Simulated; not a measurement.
# Preparing ZnO (P6_3mc) as a host crystal, part 2 of 3

Aim: the runs on the perfect crystal ZnO (P6_3mc) that a defect calculation needs first.

Plane-wave PAW DFT, r2SCAN; relaxation of the host's cell and atoms; PAW set soft_1 (the session's first sound run).

So far: The starting structure; Host cell relaxation; Primitive cell on a dense mesh; Self-consistent run.

## 5. Defect free supercell relaxed from its symmetric sites

This cell, the one that will hold the defects, is built from the relaxed host. Its coarser k-points can move the atoms a little, so it is relaxed from the symmetric sites, as the reference for the test of stability.

This step: plane-wave PAW DFT, r2SCAN; relaxation of the defect-free supercell from its symmetric sites; PAW set soft_1.

The input, pristine.symmetric/input.yaml:

```yaml
crystal:
  lattice:
    - [6.4697909873, 0.0, 0.0]
    - [-3.2348954936, 5.6030033522, 0.0]
    - [0.0, 0.0, 10.4244170012]
  atoms:
    - { symbol: Zn, position: [0.3333333334, 0.1666666666, 0.250208758] }
    - { symbol: Zn, position: [0.1666666666, 0.3333333334, 0.000208758] }
    - { symbol: O, position: [0.3333333334, 0.1666666666, 0.439946242] }
    - { symbol: O, position: [0.1666666666, 0.3333333334, 0.189946242] }
    - { symbol: Zn, position: [0.3333333334, 0.1666666666, 0.750208758] }
    - { symbol: Zn, position: [0.1666666666, 0.3333333334, 0.500208758] }
    - { symbol: O, position: [0.3333333334, 0.1666666666, 0.939946242] }
    - { symbol: O, position: [0.1666666666, 0.3333333334, 0.689946242] }
    - { symbol: Zn, position: [0.3333333334, 0.6666666666, 0.250208758] }
    - { symbol: Zn, position: [0.1666666666, 0.8333333333, 0.000208758] }
    - { symbol: O, position: [0.3333333334, 0.6666666666, 0.439946242] }
    - { symbol: O, position: [0.1666666666, 0.8333333333, 0.189946242] }
    - { symbol: Zn, position: [0.3333333334, 0.6666666666, 0.750208758] }
    - { symbol: Zn, position: [0.1666666666, 0.8333333333, 0.500208758] }
    - { symbol: O, position: [0.3333333334, 0.6666666666, 0.939946242] }
    - { symbol: O, position: [0.1666666666, 0.8333333333, 0.689946242] }
    - { symbol: Zn, position: [0.8333333333, 0.1666666666, 0.250208758] }
    - { symbol: Zn, position: [0.6666666666, 0.3333333334, 0.000208758] }
    - { symbol: O, position: [0.8333333333, 0.1666666666, 0.439946242] }
    - { symbol: O, position: [0.6666666666, 0.3333333334, 0.189946242] }
    - { symbol: Zn, position: [0.8333333333, 0.1666666666, 0.750208758] }
    - { symbol: Zn, position: [0.6666666666, 0.3333333334, 0.500208758] }
    - { symbol: O, position: [0.8333333333, 0.1666666666, 0.939946242] }
    - { symbol: O, position: [0.6666666666, 0.3333333334, 0.689946242] }
    - { symbol: Zn, position: [0.8333333333, 0.6666666666, 0.250208758] }
    - { symbol: Zn, position: [0.6666666666, 0.8333333333, 0.000208758] }
    - { symbol: O, position: [0.8333333333, 0.6666666666, 0.439946242] }
    - { symbol: O, position: [0.6666666666, 0.8333333333, 0.189946242] }
    - { symbol: Zn, position: [0.8333333333, 0.6666666666, 0.750208758] }
    - { symbol: Zn, position: [0.6666666666, 0.8333333333, 0.500208758] }
    - { symbol: O, position: [0.8333333333, 0.6666666666, 0.939946242] }
    - { symbol: O, position: [0.6666666666, 0.8333333333, 0.689946242] }
basis:
  ecutwfc: 500
  xc_grid: 2
hamiltonian:
  xc: r2scan
  pseudopotentials: { kind: paw, paw: { folder: soft_1 } }
kpoints:
  mp_grid: { grid: [1, 1, 1], shift: [0.25, 0.25, 0.25] }
scf:
  occupations: { method: fermi_dirac, width: 0.01 }
  max_iter: 80
output:
  forces: true
relax:
  f_tol: 0.01
  max_steps: 60
  escape_saddle: false
checkpoint:
  write: "../pristine.symmetric.run"
  compress: false
  write_wavefunctions: false
  write_every: 100000
```

On the command line:

```sh
$ dft run input.yaml --threads 4 --pin off --max-ram 7536MiB --backend cpu --events-out ev --progress --plain --runs-dir out
```

Numbers of over 12 decimals in the logs are rounded to 6 here.

The program printed:

```text
[...]
Crystal: 32 atoms, lattice volume = 377.888 Å³
Basis set: ecut = 500 eV, 9573 PW (Γ), exchange–correlation on 96×96×160 points (8 copies of the dense FFT grid, shifted against one another)
Bands: 176, of which v1, the nominal top of the filled ones, is band 144 counted from 1 (143 counted from 0)
Symmetry: 16 space group operations
k-points: 1
[...]
SCF iter   1: F=—  HF=-62328.672579 eV  |F-HF|=—  |Δ(HF+E_count)|=         —  Δρ=1.25e-1  dr2=3.06e1  dr2_τ=6.19e-1  ethr=3.10e-3  ⟨swp⟩=6.0  Hψ=757  notcnv=0  defer=1
[...]
SCF iter   9: F=-62320.636625 eV  HF=-62320.636625 eV  |F-HF|=1.49e-7  |Δ(HF+E_count)|=   4.25e-7  Δρ=1.28e-5  dr2=3.76e-7  dr2_τ=2.43e-8  ethr=8.68e-10  ⟨swp⟩=3.0  Hψ=713  notcnv=0
SCF 1 converged in 9 iterations: F = -62320.636625 eV  dr2 = 3.76e-7
[...]
relax step   1: F+E_penalty+E_count = -62320.63662523 eV  Δ(F+E_penalty+E_count) = +0.000e0 eV  max|allowed force component| = 5.776e-2 eV/Å  Δτ_max = 0.0000 Å  (9 SCF iters, dr2 threshold 2.50e-6 eV, accepted)
[...]
relax step   2: F+E_penalty+E_count = -62320.64111137 eV  Δ(F+E_penalty+E_count) = -4.486e-3 eV  max|allowed force component| = 4.610e-2 eV/Å  Δτ_max = 0.0053 Å  (6 SCF iters, dr2 threshold 2.08e-7 eV, accepted)
relax step   3: F+E_penalty+E_count = -62320.64747163 eV  Δ(F+E_penalty+E_count) = -6.360e-3 eV  max|allowed force component| = 9.822e-3 eV/Å  Δτ_max = 0.0141 Å  (7 SCF iters, dr2 threshold 1.33e-7 eV, accepted)
[...]
SCF iter   2: F=-62320.647472 eV  HF=-62320.647472 eV  |F-HF|=4.91e-9  |Δ(HF+E_count)|=   6.37e-9  Δρ=1.84e-6  dr2=1.39e-8  dr2_τ=2.71e-10  ethr=1.20e-11  ⟨swp⟩=3.0  Hψ=442  notcnv=0
SCF 4 converged in 2 iterations: F = -62320.647472 eV  dr2 = 1.39e-8
relax step   4: F+E_penalty+E_count = -62320.64747164 eV  Δ(F+E_penalty+E_count) = -4.919e-9 eV  max|allowed force component| = 9.820e-3 eV/Å  Δτ_max = 0.0000 Å  (2 SCF iters, accepted)
[...]
SCF iter   2: F=-62320.647472 eV  HF=-62320.647472 eV  |F-HF|=2.49e-9  |Δ(HF+E_count)|=   3.73e-9  Δρ=1.22e-6  dr2=6.43e-9  dr2_τ=1.17e-10  ethr=4.83e-12  ⟨swp⟩=2.0  Hψ=324  notcnv=0
SCF 5 converged in 2 iterations: F = -62320.647472 eV  dr2 = 6.43e-9
SCF converged after 2 iterations
Free energy (F): -62320.647472 eV
[...]
Internal energy: -62320.647472 eV  (E = F + TS)
E sigma→0 (E₀):  -62320.647472 eV
Fermi energy:    8.399435 eV
[...]
--- Forces (eV/Å), atoms counted from 1 ---
  atom   1  Zn    -0.00750084     0.00449955     0.00094797
  atom   2  Zn     0.00764714    -0.00424615     0.00094797
  atom   3  O     -0.00982102     0.00549762    -0.00024278
  atom   4  O      0.00967159    -0.00575644    -0.00024278
  atom   5  Zn    -0.00750084     0.00449955     0.00094797
  atom   6  Zn     0.00764714    -0.00424615     0.00094797
  atom   7  O     -0.00982102     0.00549762    -0.00024278
  atom   8  O      0.00967159    -0.00575644    -0.00024278
  atom   9  Zn    -0.00750084     0.00449955     0.00094797
  atom  10  Zn     0.00764714    -0.00424615     0.00094797
  atom  11  O     -0.00982102     0.00549762    -0.00024278
  atom  12  O      0.00967159    -0.00575644    -0.00024278
  atom  13  Zn    -0.00750084     0.00449955     0.00094797
  atom  14  Zn     0.00764714    -0.00424615     0.00094797
  atom  15  O     -0.00982102     0.00549762    -0.00024278
  atom  16  O      0.00967159    -0.00575644    -0.00024278
  atom  17  Zn    -0.00750084     0.00449955     0.00094797
  atom  18  Zn     0.00764714    -0.00424615     0.00094797
  atom  19  O     -0.00982102     0.00549762    -0.00024278
  atom  20  O      0.00967159    -0.00575644    -0.00024278
  atom  21  Zn    -0.00750084     0.00449955     0.00094797
  atom  22  Zn     0.00764714    -0.00424615     0.00094797
  atom  23  O     -0.00982102     0.00549762    -0.00024278
  atom  24  O      0.00967159    -0.00575644    -0.00024278
  atom  25  Zn    -0.00750084     0.00449955     0.00094797
  atom  26  Zn     0.00764714    -0.00424615     0.00094797
  atom  27  O     -0.00982102     0.00549762    -0.00024278
  atom  28  O      0.00967159    -0.00575644    -0.00024278
  atom  29  Zn    -0.00750084     0.00449955     0.00094797
  atom  30  Zn     0.00764714    -0.00424615     0.00094797
  atom  31  O     -0.00982102     0.00549762    -0.00024278
  atom  32  O      0.00967159    -0.00575644    -0.00024278
  max |Σ_I F_I| component: 1.13e-2 eV/Å
--- Relaxed structure (4 steps of the walk, 4 accepted, 0 SCFs on fresh bases) ---
  F+E_penalty+E_count = -62320.64747164 eV   max|allowed force component| = 9.820e-3 eV/Å
  atoms:
    - { symbol: Zn, position: [0.335002, 0.164957, 0.249815] }
    - { symbol: Zn, position: [0.164957, 0.335002, -0.000185] }
    - { symbol: O, position: [0.332417, 0.167623, 0.440340] }
    - { symbol: O, position: [0.167623, 0.332417, 0.190340] }
    - { symbol: Zn, position: [0.335002, 0.164957, 0.749815] }
    - { symbol: Zn, position: [0.164957, 0.335002, 0.499815] }
    - { symbol: O, position: [0.332417, 0.167623, 0.940340] }
    - { symbol: O, position: [0.167623, 0.332417, 0.690340] }
    - { symbol: Zn, position: [0.335002, 0.664957, 0.249815] }
    - { symbol: Zn, position: [0.164957, 0.835002, -0.000185] }
    - { symbol: O, position: [0.332417, 0.667623, 0.440340] }
    - { symbol: O, position: [0.167623, 0.832417, 0.190340] }
    - { symbol: Zn, position: [0.335002, 0.664957, 0.749815] }
    - { symbol: Zn, position: [0.164957, 0.835002, 0.499815] }
    - { symbol: O, position: [0.332417, 0.667623, 0.940340] }
    - { symbol: O, position: [0.167623, 0.832417, 0.690340] }
    - { symbol: Zn, position: [0.835002, 0.164957, 0.249815] }
    - { symbol: Zn, position: [0.664957, 0.335002, -0.000185] }
    - { symbol: O, position: [0.832417, 0.167623, 0.440340] }
    - { symbol: O, position: [0.667623, 0.332417, 0.190340] }
    - { symbol: Zn, position: [0.835002, 0.164957, 0.749815] }
    - { symbol: Zn, position: [0.664957, 0.335002, 0.499815] }
    - { symbol: O, position: [0.832417, 0.167623, 0.940340] }
    - { symbol: O, position: [0.667623, 0.332417, 0.690340] }
    - { symbol: Zn, position: [0.835002, 0.664957, 0.249815] }
    - { symbol: Zn, position: [0.664957, 0.835002, -0.000185] }
    - { symbol: O, position: [0.832417, 0.667623, 0.440340] }
    - { symbol: O, position: [0.667623, 0.832417, 0.190340] }
    - { symbol: Zn, position: [0.835002, 0.664957, 0.749815] }
    - { symbol: Zn, position: [0.664957, 0.835002, 0.499815] }
    - { symbol: O, position: [0.832417, 0.667623, 0.940340] }
    - { symbol: O, position: [0.667623, 0.832417, 0.690340] }
```

The job ended after 12 s (4 threads of AMD EPYC 7B13 (Zen 3), shared host; peak memory 0.93 GiB).

The steps of the relaxation:

```
step  energy less that of the first step (eV)  largest force component (eV/Å)
   1                                   0.0000                          0.0578
   2                                  -0.0045                          0.0461
   3                                  -0.0108                          0.0098
   4                                  -0.0108                          0.0098
```

Forces are held to the 16 operations that the run works with; a distortion that breaks them can't arise in this run.

The atoms that moved most (Å):

```
atom      dx      dy      dz  length
Zn13   0.016  -0.010  -0.004   0.019
 Zn6  -0.016   0.009  -0.004   0.019
 Zn9   0.016  -0.010  -0.004   0.019
 Zn2  -0.016   0.009  -0.004   0.019
Zn22  -0.016   0.009  -0.004   0.019
 Zn5   0.016  -0.010  -0.004   0.019
Zn18  -0.016   0.009  -0.004   0.019
Zn21   0.016  -0.010  -0.004   0.019
```

The relaxed structure:

```xyz
32
Lattice="6.4698 0.0000 0.0000 -3.2349 5.6030 0.0000 0.0000 0.0000 10.4244" Properties=species:S:1:pos:R:3 pbc="T T T"
Zn    1.6338    0.9243    2.6042
Zn   -0.0165    1.8770   -0.0019
O     1.6084    0.9392    4.5903
O     0.0092    1.8625    1.9842
Zn    1.6338    0.9243    7.8164
Zn   -0.0165    1.8770    5.2103
O     1.6084    0.9392    9.8025
O     0.0092    1.8625    7.1964
Zn    0.0163    3.7258    2.6042
Zn   -1.6339    4.6785   -0.0019
O    -0.0090    3.7407    4.5903
O    -1.6083    4.6640    1.9842
Zn    0.0163    3.7258    7.8164
Zn   -1.6339    4.6785    5.2103
O    -0.0090    3.7407    9.8025
O    -1.6083    4.6640    7.1964
Zn    4.8687    0.9243    2.6042
Zn    3.2184    1.8770   -0.0019
O     4.8433    0.9392    4.5903
O     3.2440    1.8625    1.9842
Zn    4.8687    0.9243    7.8164
Zn    3.2184    1.8770    5.2103
O     4.8433    0.9392    9.8025
O     3.2440    1.8625    7.1964
Zn    3.2512    3.7258    2.6042
Zn    1.6010    4.6785   -0.0019
O     3.2259    3.7407    4.5903
O     1.6266    4.6640    1.9842
Zn    3.2512    3.7258    7.8164
Zn    1.6010    4.6785    5.2103
O     3.2259    3.7407    9.8025
O     1.6266    4.6640    7.1964
```

The relaxation ends 0.3 meV an atom lower, with a largest force component of 0.0098 eV/Å.

[end of part 2 of 3]

[Logs are printed without paths, hosts, clocks, repeated set-up lines and the standing remarks that a program may print on its own settings, such as how far it seeks lower states.]

[Hosts, paths, dates, database ids (printed as entryN), source tags and the programs' standing remarks are cut or masked in the printed files.]

[Runs of the host that timed out are not shown.]

[For some hosts the program warned that the k-mesh of the response run may be too coarse for force constants and the static dielectric constant; such warnings are not always shown.]

[The program warned that the k-mesh of a response run behind this text may be too coarse: force constants, and the static dielectric constant and all else formed from them, are not shown converged.]
